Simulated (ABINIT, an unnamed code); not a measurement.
Two runs on BN (Qingsongite).

```
B N
1.0
     0.00000    1.80750    1.80750
     1.80750    0.00000    1.80750
     1.80750    1.80750    0.00000
B N
1 1
Direct
  0.00000 0.00000 0.00000
  0.25000 0.25000 0.25000
```

The cell and positions come from the Crystallography Open Database and are kept as given unless a step says otherwise.

The first (ABINIT, G0W0 on LDA, norm-conserving files, 6×6×6 mesh, 34 bands, screening to 141.5 eV, Godby-Needs plasmon pole) moved the gap on the mesh from 4.42 eV to 6.10 eV.

Question: What gap does the second give (ABINIT, one-shot COHSEX on LDA, norm-conserving files, 6×6×6 mesh, 34 bands, screening to 141.5 eV, static)?

7.30 eV, that is +1.20 eV from the first. The static limit lacks the factor Z and usually overshoots.

In the one-shot COHSEX run levels were corrected at 2 k points alone, so a gap called «on the mesh» is the least over those, and an edge elsewhere would be missed.

The 6×6×6 mesh is coarse for this cell, which bears on the long-range parts of exchange and screening.

Wall times in the study that this comes from, which may hold more runs than are used here (ABINIT, LDA, BN, 2 atoms, cutoff 36 Ha), all on 1 thread of Arm Neoverse V1, shared host:

| run | k-mesh | bands | screening cutoff | frequencies | wall time |
| --- | --- | --- | --- | --- | --- |
| SCF | 10×10×10 | – | – | – | 10 s |
| states at fixed density | 6×6×6 | 85 | – | – | 24 s |
| screening | 6×6×6 | 34 | 5.2 Ha | plasmon pole | 14 s |
| G0W0 self-energy | 6×6×6 | 34 | 5.2 Ha | plasmon pole | 3.3 s |
| one-shot COHSEX self-energy | 6×6×6 | 34 | 5.2 Ha | – | 1.8 s |

Each time is that of one step. Some steps read the files of earlier runs, which need not all be listed here.

[Paths, hosts, dates, memory and timing lines, banners, echoed tables and standing remarks are left out of the program output.]

[Logs are printed without paths, hosts, clocks, repeated set-up lines and the standing remarks that a program may print on its own settings, such as how far it seeks lower states.]

[Runs of the session that timed out or met a known fault of the program may be left out.]

[Hosts, paths, dates, database ids (printed as entryN), source tags and the programs' standing remarks are cut or masked in the printed files.]

[G0W0 gaps are taken among the corrected bands and points alone; a level outside them can change the order at an edge.]

[Where the unnamed code stands beside ABINIT at settings called matched, ABINIT's density can come from a denser mesh and the files from another edition; pairs whose starting gaps differed by over 0.03 eV were left out, so agreement reads better than it is.]
